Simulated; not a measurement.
## Carriers in CSO

Aim: where do the bands of CSO have their extrema, how heavy are electrons and holes, and what Seebeck coefficient follows?

Program: an electronic-structure code. Level of theory: DFT PBEsol, scalar-relativistic, plane waves, PAW; PAW set soft_1. Results are calculated unless marked as measured.

Report form: the programs' logs are mostly left out.

**1. Starting point**

Symmetry: R3m, No. 160, trigonal system. The conventional cell has a = 6.588 Å, b = 6.588 Å, c = 6.071 Å, α = 90.00°, β = 90.00°, γ = 120.00°. Nearest to C lie 1 O at 1.18 Å and 1 S at 1.56 Å. Nearest to S lie 1 C at 1.56 Å. O has 1 C at 1.18 Å nearest. Farther neighbours and most contacts between anions are not listed.

**2. A first look on a coarse mesh**

A coarse mesh with broad smearing shows cheaply whether there is a gap and how far the cell is from rest. The later settings follow from it.

File input.yaml:

```yaml
crystal:
  lattice:
    - [3.293989, 1.901785, 2.02352]
    - [-3.293989, 1.901785, 2.02352]
    - [0.0, -3.803571, 2.02352]
  atoms:
    - { symbol: C, position: [0.797703, 0.797703, 0.797703] }
    - { symbol: S, position: [0.541004, 0.541004, 0.541004] }
    - { symbol: O, position: [0.991493, 0.991493, 0.991493] }
kpoints:
  mp_grid: { grid: [6, 6, 6] }
hamiltonian:
  xc: pbesol
  pseudopotentials: { kind: paw, paw: { folder: soft_1 }, xc_functional: pbe }
scf:
  occupations: { method: gaussian, width: 0.1 }
output:
  forces: true
  stress: true
  eigenvalues: true
```

Started as:

```sh
dft run input.yaml --threads 4 --pin off --max-ram 10240MiB --backend cpu --events-out ev --progress --plain --runs-dir out
```

It took 1.5 s on 4 threads of Arm Neoverse V2, shared host; peak memory 0.33 GiB.

This step gave:

```yaml
free_energy: -1691.2933 eV
pressure: -0.6919 GPa
energy_per_atom: -563.7644 eV
volume_per_atom: 25.35 Å³/atom
vbm_k: 0, 0, -0.5
cbm_k: 0, 0.1667, -0.1667
gap_on_the_ground_state_mesh: 4.907 eV
direct_gap_on_the_ground_state_mesh: 5.045 eV
```

Force by atom:

```
atom  x (eV/Å)  y (eV/Å)  z (eV/Å)  size
  C1      0.00      0.00      1.05  1.05
  S2      0.00      0.00     -0.13  0.13
  O3      0.00      0.00     -0.92  0.92
```

The cell starts near rest (-0.7 GPa), and the mesh shows a gap of 4.91 eV.

**3. Rough relaxation**

The start is far from rest, so a rough relaxation on the coarse mesh comes first.

Changes to input.yaml since step 2:

```diff
@@ -20 +20,6 @@
   eigenvalues: true
+relax:
+  adjacent_minimum: "off"
+  f_tol: 0.05
+  max_steps: 80
+  cell: { stress_tol: 0.5 }
```

Run time: 4 s. Hardware: 4 threads; peak memory 0.36 GiB.

Relaxation path:

```
step  energy less that of the first step (eV)  largest force component (eV/Å)  pressure (GPa)  volume (Å³)
   1                                   0.0000                          1.0497           -0.69        76.06
   2                                  -0.0054                          0.2957           -0.07        75.63
   3                                  -0.0062                          0.0371            0.03        75.22
  4*                                  -0.0055                          0.0375            0.01        75.22
```

Relaxation steps marked * repeat the geometry before them on a plane-wave basis chosen anew for their cell, so energy and pressure can jump there.

Forces are held to the 6 operations that the run works with; a distortion that breaks them can't arise in this run.

```
conventional cell, symmetrised  before  after  change
                         a (Å)   6.588  6.567  -0.3 %
                         b (Å)   6.588  6.567  -0.3 %
                         c (Å)   6.071  6.041  -0.5 %
              volume (Å³/atom)   25.35  25.07  -1.1 %
```

The relaxed structure:

```cif
data_structure
_symmetry_space_group_name_H-M 'P 1'
_symmetry_Int_Tables_number 1
_cell_length_a 4.2933
_cell_length_b 4.2933
_cell_length_c 4.2933
_cell_angle_alpha 99.788
_cell_angle_beta 99.788
_cell_angle_gamma 99.788
_cell_volume 75.22
loop_
_atom_site_label
_atom_site_type_symbol
_atom_site_fract_x
_atom_site_fract_y
_atom_site_fract_z
_atom_site_occupancy
C1 C 0.79857 0.79857 0.79857 1
S2 S 0.54007 0.54007 0.54007 1
O3 O 0.99155 0.99155 0.99155 1
```

This step gave:

| Property | Result |
| --- | --- |
| free energy | -1691.2988 eV |
| pressure | 0.008052 GPa |
| energy per atom | -563.7663 eV |
| volume per atom | 25.07 Å³/atom |
| gap on the ground-state mesh | 4.909 eV |
| direct gap on the ground-state mesh | 5.050 eV |

The relaxation ends with a largest force component of 0.037 eV/Å and a pressure of 0.01 GPa.

**4. Relaxing the structure**

Gaps and masses hang on the geometry, which is therefore relaxed at this level first.

File input.yaml:

```yaml
crystal:
  lattice:
    - [3.2837170762, 1.895854772, 2.0137211275]
    - [-3.2837170762, 1.895854772, 2.0137211275]
    - [0.0, -3.7917100416, 2.013720659]
  atoms:
    - { symbol: C, position: [0.7985738048, 0.7985738048, 0.7985738048] }
    - { symbol: S, position: [0.5400718672, 0.5400718672, 0.5400718672] }
    - { symbol: O, position: [0.991554328, 0.991554328, 0.991554328] }
kpoints:
  mp_grid: { grid: [6, 6, 6] }
hamiltonian:
  xc: pbesol
  pseudopotentials: { kind: paw, paw: { folder: soft_1 }, xc_functional: pbe }
scf:
  occupations: { method: gaussian, width: 0.02 }
output:
  forces: true
  stress: true
  eigenvalues: true
  write_density: true
  write_potential: true
  elf: true
  volumetric_format: npy
relax:
  adjacent_minimum: "off"
  f_tol: 0.005
  max_steps: 80
  cell: { stress_tol: 0.05 }
```

Run time: 9.3 s. Hardware: 4 threads; peak memory 0.37 GiB; 34 s of CPU time.

Step by step:

```
step  energy less that of the first step (eV)  largest force component (eV/Å)  pressure (GPa)  volume (Å³)
   1                                   0.0000                          0.0374            0.01        75.22
   2                                  -0.0004                          0.0177           -0.02        74.91
   3                                  -0.0013                          0.0093           -0.02        74.11
   4                                  -0.0014                          0.0046           -0.01        74.03
  5*                                  -0.0003                          0.0044           -0.03        74.03
   6                                  -0.0004                          0.1254            0.18        73.82
   7                                  -0.0005                          0.0027           -0.02        73.86
   8                                  -0.0010                          0.0012            0.00        73.36
  9*                                  -0.0004                          0.0013           -0.01        73.36
```

Relaxation steps marked * repeat the geometry before them on a plane-wave basis chosen anew for their cell, so energy and pressure can jump there. Relaxation step 6 was tried and not accepted.

The run keeps the 6 symmetry operations that it works with, so distortions that break them were not tested.

```
conventional cell, symmetrised  before  after  change
                         a (Å)   6.567  6.516  -0.8 %
                         b (Å)   6.567  6.516  -0.8 %
                         c (Å)   6.041  5.985  -0.9 %
              volume (Å³/atom)   25.07  24.45  -2.5 %
```

The atoms that moved most (Å, as changes of fractional coordinates times the final cell):

```
atom     dx     dy      dz  length
  S2  0.000  0.000  -0.014   0.014
  O3  0.000  0.000   0.012   0.012
```

The relaxed structure:

```
C S O
1.0
     3.25813    1.88108    1.99500
    -3.25813    1.88108    1.99500
     0.00000   -3.76217    1.99499
C S O
1 1 1
Cartesian
  0.0000 0.0000 4.7808
  0.0000 0.0000 3.2185
  0.0000 0.0000 5.9468
```

Numbers from this step:

```yaml
free_energy: -1691.2992 eV
pressure: -0.005067 GPa
energy_per_atom: -563.7664 eV
volume_per_atom: 24.45 Å³/atom
gap_on_the_ground_state_mesh: 4.873 eV
direct_gap_on_the_ground_state_mesh: 5.019 eV
```

Electrostatic potential energy in the ac plane of the conventional cell at fractional y = 0.000, with atoms of C and S and O within 0.2 Å of it. With pseudopotentials it is smooth inside the atoms' cores, unlike the true potential.

Ten even steps from '_' (-45 eV) to '@' (6 eV), each cell a mean:
```
__::%%@@@@@@@@@@@@@@@@@@@@@@@@@@++__
__==%%@@@@@@@@@@@@@@@@@@@@@@@@@@##..
__::##@@@@@@@@@@@@@@@@@@@@@@@@%%==__
__::##@@@@@@@@@@@@@@@@@@@@@@@@%%==__
::++%%@@@@@@@@@@@@@@@@@@@@@@@@@@##--
..==##@@@@@@@@@@@@@@@@@@@@@@@@%%**::
....**@@@@@@@@@@@@@@@@@@@@@@@@%%::__
::__++@@@@@@@@@@@@@@@@@@@@@@@@##::..
__--##@@@@@@@@@@@@@@@@@@@@@@@@%%++..
**##@@@@@@@@@@@@@@@@@@@@@@@@@@@@%%**
@@@@@@@@@@@@@@@@@@@@@@@@@@@@@@@@@@@@
@@@@@@@@@@@@@@@@@@@@@@@@@@@@@@@@@@@@
@@@@@@@@@@@@@@@@@@@@@@@@@@@@@@@@@@@@
@@@@@@@@@@@@@@@@@@@@@@@@@@@@@@@@@@@@
--**@@@@@@@@@@@@@@@@@@@@@@@@@@@@%%==
__::%%@@@@@@@@@@@@@@@@@@@@@@@@@@++__
```
Columns run along a (6.5 Å; values clipped at the 3rd and 97th percentile), rows up along c (6.0 Å), edges of the conventional cell, whose origin can differ from the input's. Atoms in or near the plane, at fractional coordinates: C at (0.00, 0.80), S at (0.00, 0.54), O at (0.00, 0.99).

Valence density in the ac plane of the conventional cell at fractional y = 0.000, with atoms of C and S and O within 0.2 Å of it. It is the smooth field of the valence electrons, not physical close to the nuclei.

Ten steps, logarithmic in the rise over the least value, from '0' (0.0 e/Å³) to '9' (7.2 e/Å³), each cell a mean:
```
984200000000001369
864100000000001357
764100000000001357
764200000000001356
764200000000001356
664210000000001356
455310000000002455
455310000000002455
554210000000001355
443100000000001234
221000000000000112
000000000000000000
110000000000000001
431000000000000123
763100000000000257
984100000000001369
```
Columns run along a (6.5 Å), rows up along c (6.0 Å), edges of the conventional cell, whose origin can differ from the input's. Atoms in or near the plane, at fractional coordinates: C at (0.00, 0.80), S at (0.00, 0.54), O at (0.00, 0.99).

ELF in the ac plane of the conventional cell at fractional y = 0.000, with atoms of C and S and O within 0.2 Å of it. It is the smooth field of the valence electrons, not physical close to the nuclei.

Ten even steps from '0' (0.00) to '9' (0.91), each cell a mean:
```
577300000000002586
886200001110001478
355200001100001464
366300000000002574
987510000000003689
677630000000025787
158851000000037872
069961000000048982
699950000000027997
998720000000015899
654200000000001355
000000000000000000
110000000000000011
874100000000000367
997300000000001689
688400000000002687
```
Columns run along a (6.5 Å), rows up along c (6.0 Å), edges of the conventional cell, whose origin can differ from the input's. Atoms in or near the plane, at fractional coordinates: C at (0.00, 0.80), S at (0.00, 0.54), O at (0.00, 0.99).

**5. Tight relaxation**

The runs that follow take small differences, which need a base closer to rest than an ordinary relaxation gives.

File input.yaml:

```yaml
crystal:
  lattice:
    - [3.2581318449, 1.8810831334, 1.9949953973]
    - [-3.2581318449, 1.8810831334, 1.9949953973]
    - [0.0, -3.7621667597, 1.9949949324]
  atoms:
    - { symbol: C, position: [0.7988021822, 0.7988021822, 0.7988021822] }
    - { symbol: S, position: [0.5377701112, 0.5377701112, 0.5377701112] }
    - { symbol: O, position: [0.9936277066, 0.9936277066, 0.9936277066] }
kpoints:
  mp_grid: { grid: [6, 6, 6] }
hamiltonian:
  xc: pbesol
  pseudopotentials: { kind: paw, paw: { folder: soft_1 }, xc_functional: pbe }
scf:
  occupations: { method: fixed }
output:
  forces: true
  stress: true
  eigenvalues: true
relax:
  adjacent_minimum: "off"
  f_tol: 0.001
  max_steps: 60
  cell: { stress_tol: 0.01 }
```

Elapsed: 9 s, on 4 threads; peak memory 0.36 GiB.

The steps of the relaxation:

```
step  energy less that of the first step (eV)  largest force component (eV/Å)  pressure (GPa)  volume (Å³)
   1                                   0.0000                          0.0015           -0.01        73.36
   2                                  -0.0001                          0.0013           -0.01        73.32
   3                                  -0.0003                          0.0009            0.00        73.12
  4*                                   0.0000                          0.0009           -0.01        73.12
   5                                   0.0001                          0.0002           -0.01        73.17
   6                                   0.0006                          0.3863            0.16        73.03
   7                                   0.0000                          0.0005            0.00        73.08
   8                                  -0.0001                          0.0001            0.00        72.99
  9*                                   0.0000                          0.0002            0.00        72.99
```

Relaxation steps marked * repeat the geometry before them on a plane-wave basis chosen anew for their cell, so energy and pressure can jump there. Relaxation step 6 was tried and not accepted.

Forces are held to the 6 operations that the run works with; a distortion that breaks them can't arise in this run.

```
conventional cell, symmetrised  before  after  change
                         a (Å)   6.516  6.499  -0.3 %
                         b (Å)   6.516  6.499  -0.3 %
                         c (Å)   5.985  5.986  +0.0 %
              volume (Å³/atom)   24.45  24.33  -0.5 %
```

Final coordinates:

```xyz
3
Lattice="3.2495 1.8761 1.9953 -3.2495 1.8761 1.9953 0.0000 -3.7522 1.9953" Properties=species:S:1:pos:R:3 pbc="T T T"
C     0.0000    0.0000    4.7816
S     0.0000    0.0000    3.2193
O     0.0000    0.0000    5.9476
```

This step gave:

* pressure: -0.002618 GPa
* volume per atom: 24.33 Å³/atom
* gap on the ground-state mesh: 4.867 eV
* direct gap on the ground-state mesh: 5.018 eV

**6. Bands over the whole zone**

Transport needs the bands over the whole zone. They are solved at fixed density on 12×12×12 points, with empty bands.

File input.yaml:

```yaml
crystal:
  lattice:
    - [3.2494992601, 1.8760991082, 1.9953099433]
    - [-3.2494992601, 1.8760991082, 1.9953099433]
    - [0.0, -3.7521987095, 1.9953094797]
  atoms:
    - { symbol: C, position: [0.7987995667, 0.7987995667, 0.7987995667] }
    - { symbol: S, position: [0.5378044314, 0.5378044314, 0.5378044314] }
    - { symbol: O, position: [0.9935960019, 0.9935960019, 0.9935960019] }
kpoints:
  mp_grid: { grid: [6, 6, 6] }
  band_path:
    path:
      - [[0.0, 0.0, 0.0], [0.5, 0.0, 0.0], [0.5, -0.5, 0.5], [0.35518682, -0.64481318, 0.35518682]]
      - [[0.35518682, 0.35518682, 0.35518682], [0.0, 0.0, 0.0], [0.5, -0.5, 0.0]]
    npoints: 8
hamiltonian:
  xc: pbesol
  pseudopotentials: { kind: paw, paw: { folder: soft_1 }, xc_functional: pbe }
scf:
  occupations: { method: gaussian, width: 0.01 }
  n_extra_bands: 9
output:
  eigenvalues: true
  boltztrap: { nscf_kmesh: [12, 12, 12] }
checkpoint:
  read: start.run
  write: ck
  compress: false
  write_wavefunctions: false
  write_every: 100000
```

The job ended after 5.3 s (4 threads; peak memory 0.36 GiB).

Numbers from this step:

```
free energy : -1691.2993 eV
```

The electronic bands at the labelled points (eV, zero at the Fermi level of the run; v1 is the highest filled band, c1 the lowest empty one):

```
     point     v2     v1    c1    c2    c3    c4
         Γ  -2.58  -2.58  2.47  2.47  3.16  6.12
   halfway  -2.76  -2.51  2.54  2.72  4.13  6.09
         L  -2.92  -2.43  2.61  3.08  5.59  6.02
   halfway  -2.92  -2.70  2.95  3.23  5.49  6.33
         T  -2.99  -2.99  3.29  3.29  5.09  7.16
   halfway  -2.89  -2.89  3.09  3.09  4.85  7.24
        P0  -2.70  -2.70  2.78  2.78  4.59  7.36
jump to P2  -2.70  -2.70  2.78  2.78  4.59  7.36
   halfway  -2.60  -2.60  2.85  2.85  4.71  6.03
         Γ  -2.58  -2.58  2.47  2.47  3.16  6.12
   halfway  -2.67  -2.59  2.50  2.58  4.36  6.02
         F  -2.65  -2.59  2.49  2.85  4.59  6.36
```

On this path the gap is indirect, 4.85 eV, with the valence top at L and the conduction bottom between Γ and F. The least direct gap is 5.00 eV.

**7. Search between mesh points**

An extremum need not lie on a mesh point. Small steps around each candidate give slope and curvature, and a Newton step moves towards the true extremum.

input.yaml, the sections that differ from step 6:

```yaml
kpoints:
  mp_grid: { grid: [6, 6, 6] }
output:
  eigenvalues: true
  eigenstates:
    kpoints:
      - [0.083333333, 0.083333333, -0.083333333]
      - [0.116353378, 0.050313288, -0.083333333]
      - [0.102397463, 0.102397463, -0.121461599]
      - [0.103608834, 0.103608834, -0.063057838]
      - [0.120162407, 0.073465011, -0.110294088]
      - [0.093201655, 0.04650426, -0.056372578]
      - [0.121018975, 0.07432158, -0.068996393]
      - [0.092345087, 0.045647692, -0.097670274]
      - [0.111150653, 0.111150653, -0.095957148]
      - [0.082476765, 0.082476765, -0.124631029]
      - [0.050313288, 0.116353378, -0.083333333]
      - [0.064269203, 0.064269203, -0.045205068]
      - [0.063057833, 0.063057833, -0.103608829]
      - [0.04650426, 0.093201655, -0.056372578]
      - [0.073465011, 0.120162407, -0.110294088]
      - [0.045647692, 0.092345087, -0.097670274]
      - [0.07432158, 0.121018975, -0.068996393]
      - [0.055516014, 0.055516014, -0.070709519]
      - [0.084189902, 0.084189902, -0.042035638]
# crystal, hamiltonian, scf, checkpoint: as in step 6
```

Wall time 1.5 s (4 threads); peak memory 0.33 GiB.

**8. Locating the extrema**

input.yaml, the sections that differ from step 7:

```yaml
output:
  eigenvalues: true
  eigenstates:
    kpoints:
      - [0.090382115, 0.090382115, -0.131251212]
      - [0.101388797, 0.079375433, -0.131251212]
      - [0.096736825, 0.096736825, -0.143960633]
      - [0.097140615, 0.097140615, -0.124492713]
      - [0.102658473, 0.087092674, -0.14023813]
      - [0.093671556, 0.078105757, -0.122264293]
      - [0.102943996, 0.087378197, -0.126472232]
      - [0.093386033, 0.077820235, -0.136030192]
      - [0.099654555, 0.099654555, -0.13545915]
      - [0.090096592, 0.090096592, -0.14501711]
      - [0.079375433, 0.101388797, -0.131251212]
      - [0.084027405, 0.084027405, -0.11854179]
      - [0.083623615, 0.083623615, -0.13800971]
      - [0.078105757, 0.093671556, -0.122264293]
      - [0.087092674, 0.102658473, -0.14023813]
      - [0.077820235, 0.093386033, -0.136030192]
      - [0.087378197, 0.102943996, -0.126472232]
      - [0.081109675, 0.081109675, -0.127043274]
      - [0.090667638, 0.090667638, -0.117485313]
# crystal, kpoints, hamiltonian, scf, checkpoint: as in step 7
```

Wall time 1.5 s (4 threads); peak memory 0.33 GiB; 5.3 s of CPU time.

(Continued in part 2 of 3.)

[Launcher and loader lines and one remark on files are left out of these logs.]

[Logs are printed without paths, hosts, clocks, repeated set-up lines and the standing remarks that a program may print on its own settings, such as how far it seeks lower states.]

[Hosts, paths, dates, database ids (printed as entryN), source tags and the programs' standing remarks are cut or masked in the printed files.]
